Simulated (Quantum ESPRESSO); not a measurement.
# CrB2: energy over the lowest, ferro + against volume, fitted and tested on a withheld row

System: CrB2, 1 Cr and 2 B in the cell, space group P6/mmm. From the study “CrB2: magnetism against volume”.

Method: PBE; plane waves with GBRV 1.5 PBE potentials (Quantum ESPRESSO 7.5). Settings shared by all rows: cutoff 544.23 eV, fermi-dirac occupations, smearing width 0.05 eV.

Computed values, one withheld:

```csv
volume (factor),"energy over the lowest, ferro + (meV an atom)"
0.92,39.76
0.96,15.55
1,13.78
1.04,?
1.08,59.40
```

Q: Choose a law, fit it, and give the withheld energy over the lowest, ferro + (volume = 1.04 factor).

**Law.** Energy against volume follows the Birch–Murnaghan form, which is a polynomial in the Eulerian strain: second order (which fixes B′ at 4), a parabola in t = (V/1)^(−2/3) − 1. In symbols, E = c0 + c1 t + c2 t², with energy over the lowest, ferro + in meV an atom.

**Fit.** Least squares on 4 rows gives c0 = 13.6162, c1 = -275.728 and c2 = 12803.1.

```csv
volume (factor),t,computed,fit,computed − fit
0.92,0.057162,39.76,39.689,0.071
0.96,0.027588,15.55,15.754,-0.204
1,0,13.78,13.616,0.164
1.08,-0.050013,59.40,59.431,-0.031
```

The slope vanishes at t = 0.01077, so the minimum lies at V = 1 × (1 + t)^(−3/2) = 0.9841. That is the minimum of this magnetic state alone.

Shape and fractional positions are held, so this modulus can lie above that of a cell free to relax.

**Prediction.** At volume = 1.04 factor, t = -0.025808, so the law predicts 29.260 meV an atom. The computed value is 30.36 meV an atom, 1.100 above the prediction. The row lies between fitted rows, so this is an interpolation.

So the prediction fails: the law follows the fitted rows but not this one.

Wall times in the study that this comes from, which may hold more runs than are used here (Quantum ESPRESSO's pw.x, SCF, CrB2, cutoff 544.2 eV), all on 2 MPI ranks of Intel Xeon Platinum 8375C at 2.90GHz (Ice Lake), shared host:

| level | atoms | k-mesh | runs | wall time |
| --- | --- | --- | --- | --- |
| PBE, spin-polarised | 3 | 10×10×10 | 5 | 15 to 19 s each |
| PBE, spin-polarised | 6 | 10×5×10 | 5 | 74 to 84 s each |
| PBE | 3 | 10×10×10 | 5 | 6.7 to 8.8 s each |

[Logs and program files are shortened in this print: banners, set-up blocks, solver, clock and traceback lines can be left out without a mark of their own.]

[Logs are printed without paths, hosts, clocks, repeated set-up lines and the standing remarks that a program may print on its own settings, such as how far it seeks lower states.]

[Hosts, paths, dates, database ids (printed as entryN), source tags and the programs' standing remarks are cut or masked in the printed files.]

[Where a cell is said to come from a database of computed structures, the database is the Materials Project.]
